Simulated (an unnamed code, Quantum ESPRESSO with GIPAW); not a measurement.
# 23Na and 1H NMR of NaOH, calculated

Aim: the magnetic shielding tensor of every site in NaOH and the field gradients at its nuclei.

Method: DFT, PBE, plane-wave PAW (pslibrary 1.0.0 recipes), scalar-relativistic, GIPAW; a patched development version of the program, in Quantum ESPRESSO with GIPAW 8.0dev (patched build).

Most raw output is cut from this account.

**1. The starting structure**

It takes space group R3m (No. 160, trigonal). The conventional cell has a = 3.811 Å, b = 3.811 Å, c = 7.622 Å, α = 90.00°, β = 90.00°, γ = 120.00°. Na has 3 H at 2.29 Å and 6 O at 2.39 to 2.72 Å nearest. Nearest to O lie 4 H at 0.97 to 2.70 Å and 6 Na at 2.39 to 2.72 Å. Nearest to H lie 1 O at 0.97 Å and 3 Na at 2.29 Å. Farther neighbours and most contacts between anions are not listed.

The cell is a computed entry of the Materials Project; it need not be the form that is stable at ambient conditions.

This structure had its atoms relaxed beforehand (DFT, PBE, plane-wave PAW (pslibrary 1.0.0 recipes), Quantum ESPRESSO with GIPAW), starting from the database entry, since shieldings follow bond lengths closely.

**2. Self-consistent run**

The shielding is a linear response of the occupied states, which this run provides. It is converged far beyond what an energy needs, since the response uses the wavefunctions themselves. No empty states are asked for: the response is solved without them. The mesh has a spacing of 0.42 Å⁻¹ at most. The PAW files were made with ld1.x from the pslibrary 1.0.0 recipes, with GIPAW reconstruction switched on.

Contents of scf.in:

```
&control
  calculation = 'scf'
  prefix = 'x'
  outdir = './tmp/'
  pseudo_dir = './'
/
&system
  ibrav = 0
  nat = 3
  ntyp = 3
  ecutwfc = 75
  ecutrho = 450
  nbnd = 8
/
&electrons
  conv_thr = 1.0d-10
  mixing_beta = 0.7
  electron_maxstep = 100
/
ATOMIC_SPECIES
  Na 22.990 Na.pbe-spn-kjpaw_psl.1.0.0-gipaw.UPF
  O 15.999 O.pbe-n-kjpaw_psl.1.0.0-gipaw.UPF
  H 1.008 H.pbe-kjpaw_psl.1.0.0-gipaw.UPF
CELL_PARAMETERS angstrom
  1.90565338 1.10022949 2.54051233
  -1.90565338 1.10022949 2.54051233
  0.00000000 -2.20045899 2.54051233
ATOMIC_POSITIONS crystal
  Na 0.02407646 0.02407646 0.02407646
  O 0.48081155 0.48081155 0.48081155
  H 0.60831699 0.60831699 0.60831699
K_POINTS automatic
  5 5 5 0 0 0
```

Run with:

```bash
> mpirun -np 2 pw.x -nk 2 -in scf.in > scf.out
```

Hardware: 2 MPI ranks of Arm Neoverse N1, shared host.

It converged in 30 cycles to an estimated accuracy of 3e-11 Ry, on 19 irreducible k-points.

**3. Shieldings**

A uniform field breaks periodicity, so gipaw.x applies it as a wave of small q and takes the limit. It solves for the first-order states, builds the induced current and gets the field at each nucleus by Biot–Savart; the PAW spheres add what the smooth waves miss near the nuclei. pawproj makes the reconstruction use the PAW data sets' own projectors.

Contents of nmr.in:

```
&inputgipaw
  job = 'nmr'
  prefix = 'x'
  tmp_dir = './tmp/'
  restart_mode = 'from_scratch'
  verbosity = 'low'
  q_gipaw = 0.01
  spline_ps = .true.
  conv_threshold = 1.0d-14
  use_nmr_macroscopic_shape = .true.
  pawproj(1) = .true.
  pawproj(2) = .true.
  pawproj(3) = .true.
/
```

Run with:

```bash
> mpirun -np 2 gipaw.x -in nmr.in > nmr.out
```

The f-sum rule is met to 0.0063 of 13.4 (0.05 %). Converged shieldings require that this miss be small, but a small miss does not prove them. gipaw.x warns that with these symmetry operations the susceptibility and the shape term are unreliable; the other terms are not touched.

From the symmetric part of each tensor, with principal values σ11 ≤ σ22 ≤ σ33: σ_iso is their mean, the span is σ33 − σ11 and the skew 3(σ_iso − σ22)/span. (gipaw.x prints an anisotropy in another convention.)

| site | atom no. | atoms in cell | σ_iso (ppm) | span (ppm) | skew |
| --- | --- | --- | --- | --- | --- |
| Na | 1 | 1 | 525.4 | 17.7 | -1.00 |
| O | 2 | 1 | 258.9 | 38.7 | 1.00 |
| H | 3 | 1 | 25.66 | 14.04 | 1.00 |

The printed totals hold a macroscopic shape term of 7.6 ppm, which is taken off the shieldings here and below (some reference lines add a sphere's term back, as they say). It is the term of a spherical sample, from the valence susceptibility, a rough estimate, since the susceptibility converges slowly and lacks part of the PAW terms, above all in hexagonal and trigonal cells. Differences within the crystal don't depend on it, but shieldings of different compounds can't be compared to better than a few ppm without it.

An axis of order three or more runs through Na, O and H, so two principal values coincide and the skew is ±1. In this run the largest span is that of O (site symmetry 3m), with principal values 246.0, 246.0 and 284.7 ppm. On O the most shielded direction lies along its short bond to H: a field along the bond can't mix the bonding orbital with those across it, so the paramagnetic term is smallest there. On H the most shielded direction lies along its short bond to O.

**4. Quadrupolar couplings**

23Na, 2H and 17O have a quadrupole moment, which couples to the field gradient and broadens the lines. The gradient is a property of the ground-state density and needs no response; it is taken from a second code that counts the whole PAW charge. C_Q = eQV_zz/h, with Q = 0.104 barn for 23Na, 0.00285783 barn for 2H, -0.02558 barn for 17O.

This step: DFT, PBE, plane-wave PAW, default files (PAW set soft_2), scalar-relativistic, field gradients (unnamed code), on the same atoms.

Contents of input.yaml:

```yaml
crystal:
  lattice:
    - [1.9056533842, 1.1002294943, 2.5405123348]
    - [-1.9056533842, 1.1002294943, 2.5405123348]
    - [0.0, -2.2004589887, 2.5405123348]
  atoms:
    - { symbol: Na, position: [0.0240764572, 0.0240764572, 0.0240764572] }
    - { symbol: O, position: [0.4808115498, 0.4808115498, 0.4808115498] }
    - { symbol: H, position: [0.608316993, 0.608316993, 0.608316993] }
kpoints:
  mp_grid: { grid: [6, 6, 6] }
scf:
  occupations: { method: fixed }
hamiltonian:
  xc: pbe
output:
  forces: false
  stress: false
  efg:
    quadrupole_moments_barn: { Na: 0.104, O: -0.02558, H: 0.00285783 }
```

Run with:

```bash
> dft run input.yaml --threads 2 --pin off --max-ram 4096MiB --backend cpu --events-out ev --progress --plain --runs-dir out
```

It took 1.4 s on 2 threads; peak memory 0.27 GiB; 2.3 s of CPU time.

The same from gipaw.x, job efg, which warns that it leaves out the neighbours' augmentation charge. V_zz in 10²¹ V/m²:

| site | unnamed code | gipaw.x | η_Q, first | η_Q, second |
| --- | --- | --- | --- | --- |
| Na | 0.733 | 0.829 | 0.00 | 0.00 |
| O | 13.998 | 13.692 | 0.00 | 0.00 |
| H | 4.392 | 4.963 | 0.00 | 0.00 |

Among gradients over 0.05 the ratio is farthest from one on H, by 13 %; the first column is used below.

Among nuclei of half-integer spin the second-order effect is largest for 17O on O (spin 5/2, C_Q -8.66 MHz): at 9.4 T it moves the centre of gravity of the MAS line by -153 ppm from δ_iso, and by a quarter of that at twice the field, by δ_Q = −(3/40)(C_Q/ν0)²(1 + η²/3)[I(I+1) − 3/4]/[I²(2I−1)²] × 10⁶ ppm with ν0 = 54.3 MHz.

**5. Sites, surroundings and shifts**

Covalently bonded atoms count as neighbours within 1.18 times the sum of their radii. Otherwise a cation's neighbours lie within 1.2 times its shortest bond (1.3 for large cations, each anion's radius taken off where they differ), and an anion's are the cations that count it.

| site | atom no. | atoms in cell | surroundings | bonds (Å) | σ_iso (ppm) | C_Q (MHz) | η_Q |
| --- | --- | --- | --- | --- | --- | --- | --- |
| Na | 1 | 1 | NaO6 | 2.39 to 2.72 | 525.4 | 1.84 | 0.00 |
| O | 2 | 1 | hydroxyl; 7 neighbours | 0.97 to 2.72 | 258.9 | -8.66 | 0.00 |
| H | 3 | 1 | bound to O | 0.972 | 25.66 | 0.303 | 0.00 |

Simulated spectrum: 23Na fast MAS, 11.7 T (131.8 MHz), central transition to second order, lines broadened by 0.8 ppm; the axis counts ppm from the isotropic position of Na, as −Δσ; rigid lattice, with dipolar and J couplings and satellite transitions left out.

offset (ppm), intensity and a bar:
```
      1.9       0.00 
      1.3       0.00 
      0.8       0.01 
      0.2       0.01 
     -0.3       0.02 #
     -0.8       0.05 #
     -1.4       0.34 ##########
     -1.9       0.97 #############################
     -2.0       1.00 ##############################
     -2.4       0.81 ########################
     -3.0       0.61 ##################
     -3.5       0.53 ################
     -4.0       0.49 ###############
     -4.6       0.47 ##############
     -5.1       0.46 ##############
     -5.7       0.47 ##############
     -6.2       0.51 ###############
     -6.8       0.60 ##################
     -7.3       0.78 #######################
     -7.4       0.80 ########################
     -7.8       0.52 ################
     -8.4       0.14 ####
     -8.9       0.10 ###
     -9.4       0.08 ##
    -10.0       0.08 ##
    -10.5       0.07 ##
    -11.0       0.07 ##
    -11.6       0.06 ##
    -12.1       0.04 #
    -12.6       0.01 
    -13.2       0.00 
    -13.7       0.00 
    -14.2       0.00 
    -14.8       0.00 
    -15.3       0.00 
    -15.8       0.00
```

Most prominent maxima (ppm: height): -2.0: 1.00, -7.4: 0.80.

Simulated spectrum: 17O fast MAS, 18.8 T (108.6 MHz), central transition to second order, lines broadened by 1.5 ppm; the axis counts ppm from the isotropic position of O, as −Δσ; rigid lattice, with dipolar and J couplings and satellite transitions left out.

offset (ppm), intensity and a bar:
```
     -4.4       0.00 
     -7.5       0.00 
    -10.6       0.02 
    -13.7       0.89 ###########################
    -14.2       1.00 ##############################
    -16.6       0.51 ###############
    -19.7       0.37 ###########
    -22.8       0.30 #########
    -25.7       0.27 ########
    -28.8       0.25 ########
    -31.9       0.24 #######
    -34.8       0.23 #######
    -37.9       0.23 #######
    -41.0       0.23 #######
    -44.1       0.23 #######
    -47.0       0.24 #######
    -50.1       0.26 ########
    -53.2       0.30 #########
    -56.1       0.38 ###########
    -59.2       0.75 #######################
    -62.3       0.06 ##
    -65.2       0.04 #
    -68.3       0.04 #
    -71.4       0.04 #
    -74.5       0.04 #
    -77.4       0.04 #
    -80.5       0.03 #
    -83.6       0.03 #
    -86.5       0.03 #
    -89.6       0.03 #
    -92.7       0.03 #
    -95.6       0.01 
    -98.7       0.00 
   -101.8       0.00 
   -104.7       0.00
```

Most prominent maxima (ppm: height): -14.2: 1.00, -59.2: 0.75.

**6. Other settings and structures**

Each row names what was changed: the structure as given shows what the relaxation did; another functional shows how far the paramagnetic term hangs on the exchange-correlation form; another mesh tests the sampling of the zone.

Changes of σ_iso (ppm) against the run above (PBE, cutoffs 75 and 450 Ry, mesh 5×5×5). A run is marked as doubtful where the f-sum miss passes 0.015 electrons, or that much for each three atoms in larger cells (with Tl, Pb, Hg, Bi or Sn a third of that, or a mesh spacing over 0.26 Å⁻¹), or where the susceptibility is unphysically large.

| run | f-sum miss | Na | O | H |
| --- | --- | --- | --- | --- |
| structure as given | 0.0063 | +2.5 | -0.8 | +0.13 |
| revPBE | 0.0058 | +5.1 | +6.4 | +0.44 |
| Wu-Cohen | 0.0067 | -1.8 | -3.3 | -0.44 |
| mesh 4×4×4 (marked) | 0.025 | -1.8 | -13.9 | -0.05 |

The largest move is -13.9 ppm, on O, from mesh 4×4×4.

**7. Outcome**

| Item | Value |
| --- | --- |
| 23Na shielding without shape term | 525.4 ppm |
| 23Na size of C_Q | 1.84 MHz |
| 1H shielding without shape term | 25.66 ppm |
| 2H size of C_Q | 0.303 MHz |
| 17O shielding without shape term | 258.9 ppm |
| 17O size of C_Q | 8.66 MHz |

What this shows: 23Na has one site (NaO6), with isotropic shielding 525.4 ppm (shape term left out) and C_Q 1.84 MHz. A shift needs a reference, δ = σ_ref − σ, fixed on measured compounds; for 23Na of this kind at this level too few were at hand, or they scattered too widely about a line, so none is given. A finer mesh and a higher cutoff were not carried through on these files. The largest change with the functional is 6.4 ppm in absolute shielding; part of that drops out once each functional has its own reference line. Hydrogen's values are less sure: spans of ¹H carry errors of some ppm on PAW files, the bulk susceptibility matters on its narrow scale, and it is treated as a fixed classical nucleus at 0 K. In PBE checks against another PAW code, field gradients made this way came out 2 to 6 % larger on O (three silicas and corundum) and 10 % smaller on Al (corundum alone). This build of gipaw.x prints that it is not audited and that its numbers are no references by themselves. It also reports spline_ps as false although the input sets it; why was not traced. 1 further run of this session failed or came with warnings and is not shown (1 ended with a warning from the program).

[Logs are printed without paths, hosts, clocks, repeated set-up lines and the standing remarks that a program may print on its own settings, such as how far it seeks lower states.]

[Hosts, paths, dates, database ids (printed as entryN), source tags and the programs' standing remarks are cut or masked in the printed files.]

[Where no reference line passes its bar on scatter, no shift is given, so a measured shift of this compound may stand uncompared.]
